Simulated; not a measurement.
# Optical response of a layer of WSeS (model structure), part 2 of 2

Aim: how much light one layer of WSeS (model structure) absorbs, and at which energies. The structure is a model built here, which may or may not match a known phase.

DFT, PBE, plane-wave PAW, default files, scalar-relativistic, independent-particle optical response without local fields.

So far: The starting structure; Relaxation.

### Step 3. Ground state and bands

First the ground state: is it a metal or has it a gap?

This step: DFT, PBE, plane-wave PAW, default files, scalar-relativistic, ground state.

input.yaml

```yaml
crystal:
  lattice:
    - [3.2517451307, 0.0, 0.0]
    - [-1.6258725654, 2.8160938898, 0.0]
    - [0.0, 0.0, 30.2642204952]
  atoms:
    - { symbol: W, position: [0.6666666667, 0.3333333333, 0.3139329017] }
    - { symbol: Se, position: [0.0, 0.0, 0.3705404012] }
    - { symbol: S, position: [0.0, 0.0, 0.2631270305] }
  periodic: [true, true, false]
kpoints:
  mp_grid: { grid: [9, 9, 1] }
  band_path:
    path:
      - [0.0, 0.0, 0.0]
      - [0.5, 0.0, 0.0]
      - [0.33333333, 0.33333333, 0.0]
      - [0.0, 0.0, 0.0]
    npoints: 20
scf:
  occupations: { method: fermi_dirac, width: 0.05 }
  n_extra_bands: 7
hamiltonian:
  xc: pbe
  pseudopotentials: { kind: paw }
output:
  forces: true
  stress: true
  populations: true
  write_bands: true
  write_density: true
  write_potential: true
  elf: true
  volumetric_format: npy
```

Run with:

```
> dft run input.yaml --threads 4 --pin off --max-ram 8192MiB --backend cpu --events-out ev --progress --plain --runs-dir out
```

Numbers of over 12 decimals in the logs are rounded to 6 here.

What it wrote:

```text
[...]
Crystal: 3 atoms, lattice volume = 277.136 Å³
Basis set: ecut = 420 eV, 5525 PW (Γ), exchange–correlation on 48×48×432 points (8 copies of the dense FFT grid, shifted against one another)
Bands: 25, of which v1, the nominal top of the filled ones, is band 18 counted from 1 (17 counted from 0)
Symmetry: 6 space group operations
[...]
k-points: 12 of 81 (time reversal used)
[...]
SCF iter   1: F=—  HF=-16758.017861 eV  |F-HF|=—  |Δ(HF+E_count)|=         —  Δρ=2.66e-3  dr2=1.08e-1  ethr=1.77e-3  ⟨swp⟩=15.4  Hψ=2561  notcnv=0  defer=1
[...]
SCF iter   9: F=-16758.018206 eV  HF=-16758.018206 eV  |F-HF|=5.53e-10  |Δ(HF+E_count)|=   8.33e-8  Δρ=2.13e-6  dr2=3.70e-8  ethr=2.78e-10  ⟨swp⟩=27.8  Hψ=3263  notcnv=0
SCF 1 converged in 9 iterations: F = -16758.018206 eV  dr2 = 3.70e-8
[...]
NSCF: frozen V_eff on 61 k-points
WARN: The input density's exchange-correlation potential varies sharply where the density is thin. Do not read a vacuum level from v_tot or v_xc, or from such a field of the output density. On a cell that repeats whose density bears no net charge and no dipole along the vacuum's axis use v_es (v_loc + v_h of the components); under efield.dipole_correction with no amplitude use v_es + v_field, which holds any external [...]
SCF converged after 9 iterations
Free energy (F): -16758.018206 eV
[...]
Internal energy: -16758.018206 eV  (E = F + TS)
E sigma→0 (E₀):  -16758.018206 eV
Fermi energy:    -4.570417 eV
[...]
--- Forces (eV/Å), atoms counted from 1 ---
  atom   1  W      0.00000000     0.00000000    -0.00623826
  atom   2  Se     0.00000000    -0.00000000    -0.00178306
  atom   3  S     -0.00000000    -0.00000000     0.00800873
  max |Σ_I F_I| component: 1.26e-5 eV/Å
--- 2D stress c σ (N/m, compression-positive) ---
        0.031129       0.000000       0.000000
        0.000000       0.031129       0.000000
        0.000000       0.000000       0.000000
  P = ½ c Tr σ = 0.0311 N/m
--- Band table (eV; the first three rows and the last of 12) ---
  k-point 0: bands = [... 14 lower, -7.6284, -6.6924, -6.6924, -5.4857, -2.5193, -2.5193, -2.2847, -2.2847, ... 3 higher]
  k-point 1: bands = [... 14 lower, -7.9374, -6.9349, -6.7227, -5.5802, -2.9061, -2.6788, -2.5266, -2.1553, ... 3 higher]
  k-point 2: bands = [... 14 lower, -7.9279, -7.1031, -7.0234, -6.0574, -3.3723, -2.8722, -2.4974, -1.5499, ... 3 higher]
  k-point 11: bands = [... 14 lower, -9.2023, -8.6572, -7.7336, -5.4234, -3.7236, -2.3224, -1.6773, -0.2443, ... 3 higher]
  the weakly bound empty levels are not read free of the cell's end (no_gap_told)
--- Löwdin populations: 3 sites ---
  site symbol       q [e]
     0      W     13.5572
     1     Se     16.0903
     2      S      6.1281
  spilling = 0.006233 (of n_electrons = 36.000000)
```

Elapsed: 7.5 s, on 4 threads of Intel Xeon Platinum 8375C at 2.90GHz (Ice Lake), shared host; peak memory 0.74 GiB; 28 s of CPU time.

Reading the cycles: dr2 is the Hartree energy of the density residual (eV), the measure of convergence; HF is the Harris–Foulkes estimate of the energy, which meets the free energy F at convergence.

Read-outs, printed or worked out from the files:

* free energy: -16758.0182 eV
* Fermi energy: -4.570 eV
* gap by band count: 1.700 eV
* electrons: 36
* symmetry operations: 6
* gap on the path: 1.700 eV
* least direct gap on the path: 1.700 eV

There is a gap, 1.70 eV on the path, so no carriers' term is needed. The cell is left with forces up to 0.01 eV/Å after its relaxation.

Electronic bands along the path, in eV, zero at the Fermi level; v1 is the highest filled band, c1 the lowest empty one:

```tsv
point	v4	v3	v2	v1	c1	c2	c3	c4
Γ	-3.06	-2.12	-2.12	-0.92	2.05	2.05	2.29	2.29
halfway	-3.44	-2.55	-2.46	-1.65	1.21	1.64	2.21	3.16
M	-4.04	-2.97	-1.88	-1.75	1.76	2.10	2.97	3.69
halfway	-4.18	-3.54	-2.97	-1.21	1.47	2.38	2.78	3.59
K	-4.63	-4.09	-3.16	-0.85	0.85	2.25	2.89	4.33
halfway	-4.12	-2.92	-2.27	-1.55	0.96	1.72	2.04	3.51
Γ	-3.06	-2.12	-2.12	-0.92	2.05	2.05	2.29	2.29
```

Electrostatic potential energy in the ca plane at fractional y = 1.000, with atoms of Se and S within 0.2 Å of it. With pseudopotentials it is smooth inside the atoms' cores, unlike the true potential.

Ten even steps from '0' (-32 eV) to '9' (0 eV), each cell a mean:
```
99999999999999999820003788524533899999999999
99999999999999999862136777742236899999999999
99999999999999999988777655776678999999999999
99999999999999999999886424688899999999999999
99999999999999999998886534678889999999999999
99999999999999999986567666764458999999999999
99999999999999999840005777623325899999999999
99999999999999999710002788525643899999999999
```
Atoms in or near the plane, at fractional coordinates: Se at (0.37, 0.00), S at (0.26, 0.00).

Valence density in the ca plane at fractional y = 1.000, with atoms of Se and S within 0.2 Å of it. It is the smooth field of the valence electrons, not physical close to the nuclei.

Ten steps, logarithmic in the rise over the least value, from '0' (0 e/Å³) to '9' (31 e/Å³), each cell a mean:
```
00000000000000000133232111247862100000000000
00000000000000000122322111123431000000000000
00000000000000000001111121111110000000000000
00000000000000000000011222111000000000000000
00000000000000000000111222111100000000000000
00000000000000000012222111122221000000000000
00000000000000000123332111235642100000000000
00000000000000000132122111259973100000000000
```
Atoms in or near the plane, at fractional coordinates: Se at (0.37, 0.00), S at (0.26, 0.00).

### Step 4. Spectrum

With the density converged, the vertical transitions are summed over the zone.

This step: DFT, PBE, plane-wave PAW, default files, scalar-relativistic, independent-particle optical response without local fields.

input.yaml, the sections that differ from step 3:

```yaml
kpoints:
  mp_grid: { grid: [9, 9, 1] }
scf:
  occupations: { method: fixed }
output:
  optics:
    e_range: [0, 20]
    de: 0.05
    sigma: 0.15
    nscf_kmesh: { grid: [18, 18, 1] }
    bands: { spectra_wanted_up_to: 20 }
# crystal, hamiltonian: as in step 3
```

What it wrote:

```text
[...]
Crystal: 3 atoms, lattice volume = 277.136 Å³
Basis set: ecut = 420 eV, 5525 PW (Γ)
Bands: 22, of which v1, the nominal top of the filled ones, is band 18 counted from 1 (17 counted from 0)
Symmetry: 6 space group operations
[...]
k-points: 12 of 81 (time reversal used)
[...]
SCF iter   1: F=—  HF=-16758.017988 eV  |F-HF|=—  |Δ(HF+E_count)|=         —  Δρ=2.67e-3  dr2=1.09e-1  ethr=1.77e-3  ⟨swp⟩=7.1  Hψ=1412  notcnv=0  defer=22
[...]
SCF iter  12: F=-16758.018195 eV  HF=-16758.018195 eV  |F-HF|=5.82e-11  |Δ(HF+E_count)|=  1.09e-11  Δρ=1.95e-8  dr2=2.20e-12  ethr=1.00e-12  ⟨swp⟩=10.8  Hψ=1594  notcnv=0
SCF 1 converged in 12 iterations: F = -16758.018195 eV  dr2 = 2.20e-12
[...]
output.optics: what the bands over the 101 summed would add to eps1, eps2 and the energy-loss function is held between a lower and an upper bound (5 Lanczos steps). eps1, eps2 and their loss function (loss_summed_bands) are given on every row as the summed bands alone make them. Along an axis, on a row where the two bounds hold the loss function to about 1 % of the greater of itself and 0.5 % of |1/eps|, its cell (loss_completed) is given, with the completed eps1 and eps2 that it is formed of (a cell that is left empty reads nan in the table and null in the record). The two bounds hold it so along every axis on all 401 rows up to 20.000 eV. [rest of the remark cut]
SCF converged after 12 iterations
Free energy (F): -16758.018195 eV
[...]
Internal energy: -16758.018195 eV  (E = F + TS)
E sigma→0 (E₀):  -16758.018195 eV
Fermi energy:    -5.423079 eV
[...]
--- Band table (eV; the first three rows and the last of 12) ---
  k-point 0: bands = [... 14 lower, -7.6282, -6.6921, -6.6921, -5.4854, -2.5190, -2.5190, -2.2844, -2.2844]
  k-point 1: bands = [... 14 lower, -7.9371, -6.9346, -6.7225, -5.5799, -2.9057, -2.6785, -2.5263, -2.1550]
  k-point 2: bands = [... 14 lower, -7.9276, -7.1029, -7.0232, -6.0571, -3.3720, -2.8719, -2.4970, -1.5496]
  k-point 11: bands = [... 14 lower, -9.2020, -8.6569, -7.7333, -5.4231, -3.7233, -2.3221, -1.6770, -0.2440]
```

Wall time 56 s (4 threads); peak memory 1.7 GiB.

Read-outs, printed or worked out from the files:

| Item | Value |
| --- | --- |
| static polarisability along x | 7.150 Å |
| onset (0.5 % absorbance, or the direct gap if higher) | 1.700 eV |
| strongest absorbance peak | 4.035 eV |
| peak absorbance | 19.90 % |
| least direct gap on the mesh | 1.700 eV |
| bands summed | 101 |
| spectra valid up to | 27.84 eV |
| program's estimate of the k-sum error in Im epsilon | 0.07 % |
| electrons in the f-sum | 23.48 |

The absorbance of the free sheet, E ∥ x or y has structure finer than the step of the table below, so its rows give means over 0.5 eV, whole bins alone (the curve runs from 0 to 20 eV). Peaks (eV: height): 3.05: 18.8, 4.05: 19.9, 5.35: 17.4, 6.40: 17.9, 7.00: 16.6, 8.20: 11.0, 10.85: 14.7.

Table of absorbance of the free sheet, E ∥ x or y by photon energy; means over each step:

```tsv
photon energy (eV)	absorbance of the free sheet, E ∥ x or y (%)
1.0	0
1.5	0.627
2.0	4.16
2.5	11.8
3.0	17.3
3.5	15.1
4.0	18.3
4.5	16.5
5.0	14.0
5.5	16.5
6.0	15.2
6.5	16.2
7.0	14.7
7.5	8.88
8.0	10.4
8.5	9.20
9.0	9.94
9.5	11.5
10.0	12.2
10.5	13.2
11.0	13.8
11.5	11.7
12.0	10.5
12.5	10.8
13.0	9.45
13.5	7.84
14.0	7.83
14.5	7.36
15.0	6.28
15.5	6.19
16.0	5.56
16.5	4.64
17.0	4.57
17.5	3.73
18.0	3.14
18.5	2.43
19.0	2.15
19.5	2.12
```

The Im polarisability per area, E ∥ x or y has structure finer than the step of the table below, so its rows give means over 0.5 eV, whole bins alone (the curve runs from 0 to 20 eV). Peaks (eV: height): 3.05: 12.1, 4.00: 9.85, 5.30: 6.26.

The Im polarisability per area, E ∥ x or y by photon energy; means over each step:

```tsv
photon energy (eV)	Im polarisability per area, E ∥ x or y (Å)
1.0	0
1.5	0.601
2.0	3.43
2.5	8.51
3.0	11.1
3.5	8.07
4.0	8.91
4.5	6.99
5.0	5.13
5.5	5.72
6.0	4.72
6.5	4.74
7.0	3.93
7.5	2.05
8.0	2.30
8.5	1.88
9.0	1.93
9.5	2.17
10.0	2.20
10.5	2.29
11.0	2.31
11.5	1.82
12.0	1.54
12.5	1.53
13.0	1.27
13.5	0.996
14.0	0.957
14.5	0.866
15.0	0.704
15.5	0.671
16.0	0.581
16.5	0.465
17.0	0.444
17.5	0.349
18.0	0.283
18.5	0.212
19.0	0.182
19.5	0.175
```

Re polarisability per area, E ∥ x or y against photon energy:

photon energy (eV), Re polarisability per area, E ∥ x or y (Å) and a bar from the least value:
```
      0.0        7.1 #################
      0.5        7.3 ##################
      1.0        7.9 ###################
      1.5       10.0 #######################
      2.0       10.0 #######################
      2.5       13.8 ##############################
      3.0        5.8 ###############
      3.5        1.7 #######
      4.0        2.0 #######
      4.5       -0.9 ##
      5.0        0.3 ####
      5.5       -0.9 ##
      6.0       -1.2 #
      6.5       -2.0 
      7.0       -2.0 
      7.5       -1.5 #
      8.0       -1.1 ##
      8.5       -1.2 #
      9.0       -0.5 ###
      9.5       -0.7 ###
     10.0       -0.7 ##
     10.5       -0.7 ##
     11.0       -1.4 #
     11.5       -1.4 #
     12.0       -1.4 #
     12.5       -1.2 #
     13.0       -1.5 #
     13.5       -1.3 #
     14.0       -1.1 ##
     14.5       -1.3 #
     15.0       -1.2 ##
     15.5       -1.1 ##
     16.0       -1.1 ##
     16.5       -1.0 ##
     17.0       -1.0 ##
     17.5       -0.9 ##
     18.0       -0.9 ##
     18.5       -0.8 ##
     19.0       -0.7 ##
     19.5       -0.7 ##
     20.0       -0.6 ###
```

### Step 5. Static response with local fields

Perturbation theory gives the static response with local fields and the functional's kernel, and it needs no empty bands.

This step: DFT, PBE, plane-wave PAW, default files, scalar-relativistic, static field response by perturbation theory with local fields.

Edit input.yaml of step 4 so:

```diff
@@ -17,8 +17,2 @@
   pseudopotentials: { kind: paw }
-output:
-  optics:
-    e_range: [0, 20]
-    de: 0.05
-    sigma: 0.15
-    nscf_kmesh: { grid: [18, 18, 1] }
-    bands: { spectra_wanted_up_to: 20 }
+dielectric: {}
```

What it wrote:

```text
[...]
Crystal: 3 atoms, lattice volume = 277.136 Å³
Basis set: ecut = 420 eV, 5525 PW (Γ), exchange–correlation on 48×48×432 points (8 copies of the dense FFT grid, shifted against one another)
Bands: 22, of which v1, the nominal top of the filled ones, is band 18 counted from 1 (17 counted from 0)
Symmetry: 6 space group operations
k-points: 25 of 81 (irreducible under 2 space group operations, time reversal used)
[...]
SCF iter   1: F=—  HF=-16758.017906 eV  |F-HF|=—  |Δ(HF+E_count)|=         —  Δρ=2.67e-3  dr2=1.09e-1  ethr=1.77e-3  ⟨swp⟩=7.2  Hψ=2954  notcnv=0  defer=46
[...]
SCF iter  12: F=-16758.018206 eV  HF=-16758.018206 eV  |F-HF|=2.91e-11  |Δ(HF+E_count)|=  1.31e-10  Δρ=2.77e-8  dr2=2.06e-12  ethr=1.00e-12  ⟨swp⟩=2.5  Hψ=1113  notcnv=0
SCF 1 converged in 12 iterations: F = -16758.018206 eV  dr2 = 2.06e-12
[...]
DFPT response loops at Γ: preconditioner auto → none (the input reference at scf.mixing.eps_inf says where Resta's filter doesn't serve); β = 0.50; Broyden in place of MSR1
── the response to a field inside a basis, on 12×12×1 k-points: an SCF that follows is theirs, and a resumed run solves both again ──
Bands: 19, of which v1, the nominal top of the filled ones, is band 18 counted from 1 (17 counted from 0)
k-points: 42
[...]
Eigensolver: Dense (42 Hₖ)
SCF iter   1: F=—  HF=-16758.008482 eV  |F-HF|=—  |Δ(HF+E_count)|=         —  Δρ=9.46e-5  dr2=5.61e-6  ethr=1.00e-1
[...]
SCF iter   4: F=-16758.008490 eV  HF=-16758.008490 eV  |F-HF|=4.65e-8  |Δ(HF+E_count)|=   1.89e-7  Δρ=2.65e-6  dr2=6.65e-8  ethr=4.34e-9
SCF 1 converged in 4 iterations: F = -16758.008490 eV  dr2 = 6.65e-8
[...]
SCF converged after 12 iterations
Free energy (F): -16758.018206 eV
[...]
Internal energy: -16758.018206 eV  (E = F + TS)
E sigma→0 (E₀):  -16758.018206 eV
Fermi energy:    -5.423237 eV
[...]
--- Band table (eV; the first three rows and the last of 25) ---
  k-point 0: bands = [... 14 lower, -7.6283, -6.6922, -6.6922, -5.4856, -2.5191, -2.5191, -2.2846, -2.2846]
  k-point 1: bands = [... 14 lower, -7.9373, -6.9347, -6.7226, -5.5801, -2.9060, -2.6786, -2.5264, -2.1552]
  k-point 2: bands = [... 14 lower, -7.9277, -7.1030, -7.0233, -6.0572, -3.3722, -2.8721, -2.4972, -1.5498]
  k-point 24: bands = [... 14 lower, -8.8781, -8.1893, -7.1213, -6.0700, -3.3663, -2.5686, -2.2418, -0.7793]
--- Dielectric response (ions clamped): 3 representative field directions + reference, inside a basis on a mesh of 144 k-points (Σ response iterations 21) ---
  ε∞ (high-frequency dielectric tensor):
        3.833326     0.000000     0.000000
       -0.000000     3.833326     0.000000
        0.000000     0.000000     1.176299
  α∞ (the layer's polarisability for a field applied outside it; Å, Gaussian; ε∞ is over the cell's 30.264 Å):
        6.823641     0.000000     0.000000
       -0.000000     6.823641     0.000000
        0.000000     0.000000     0.424590
  Born effective charges Z* (e; rows j = field, columns β = displacement):
    site 0:
        -0.84842   -0.00000    0.00000
        -0.00000   -0.84842    0.00000
         0.00000    0.00000   -0.05933
    site 1:
         0.69335    0.00000   -0.00000
         0.00000    0.69335    0.00000
         0.00000    0.00000    0.03761
    site 2:
         0.15507    0.00000    0.00000
         0.00000    0.15507   -0.00000
        -0.00000   -0.00000    0.02172
  Z* charge neutrality: 5.064e-4 e pre-enforcement
  solved inside a basis spanned on kpoints, on 12×12×1 k-points transformed towards the longest dipole: ε∞ is read to err by 1.1e-2, Z* by 1.7e-2 e (field_mesh: kpoints solves on kpoints); Z* is corrected for what the basis lacks
```

Wall time 40 s (4 threads); peak memory 1.3 GiB; 2.4 min of CPU time.

Read-outs, printed or worked out from the files:

| Quantity | Value |
| --- | --- |
| static polarisability along x | 6.824 Å |

Polarisability per area with local fields (Å):

```
6.82 0.00 0.00
0.00 6.82 0.00
0.00 0.00 0.42
```

Diagonal elements. Born, by row:

```tsv
atom	Z*xx (e)	Z*yy (e)	Z*zz (e)
W1	-0.848	-0.848	-0.059
Se2	0.693	0.693	0.038
S3	0.155	0.155	0.022
```

The principal values of the polarisability per area with local fields are 0.42, 6.82 and 6.82 Å.

### Step 6. Results

* gap on the path: 1.70 eV
* least direct gap on the path: 1.70 eV
* static polarisability along x: 7.15 Å
* onset (0.5 % absorbance, or the direct gap if higher): 1.70 eV
* strongest absorbance peak: 4.04 eV
* peak absorbance: 19.9 %
* static polarisability along x (static response with local fields): 6.82 Å

In words: At this level (PBE, independent particles) the WSeS sheet has a static in-plane polarisability of 7.15 Å (6.82 Å with local fields) and absorbs 4.6 % of green light at normal incidence. The gap on the path is direct, 1.70 eV. Lines 0.15 eV wide carry a tail of absorption under the direct gap, past the threshold already at 1.57 eV. In the base run the highest peak of the absorbance is 19.9 % of normally incident light, at 4.04 eV (E ∥ x, up to 20 eV). With local fields and the functional's kernel the static response is 6.82 against 7.15 for independent particles (-5 %). In the base spectrum excitons and phonon-assisted transitions are missing, and so are local fields; PBE gaps are as a rule too small, which pulls the onset down and the polarisability up. In the base run ε includes the program's bounded estimate of what the bands above those summed add. Spin-orbit coupling is left out although heavy atoms are present. In the base run the cell is 30.3 Å high, and the in-plane polarisability is (ε − 1) times that height over 4π; a run in another cell uses its own height.

[Logs are printed without paths, hosts, clocks, repeated set-up lines and the standing remarks that a program may print on its own settings, such as how far it seeks lower states.]

[Hosts, paths, dates, database ids (printed as entryN), source tags and the programs' standing remarks are cut or masked in the printed files.]
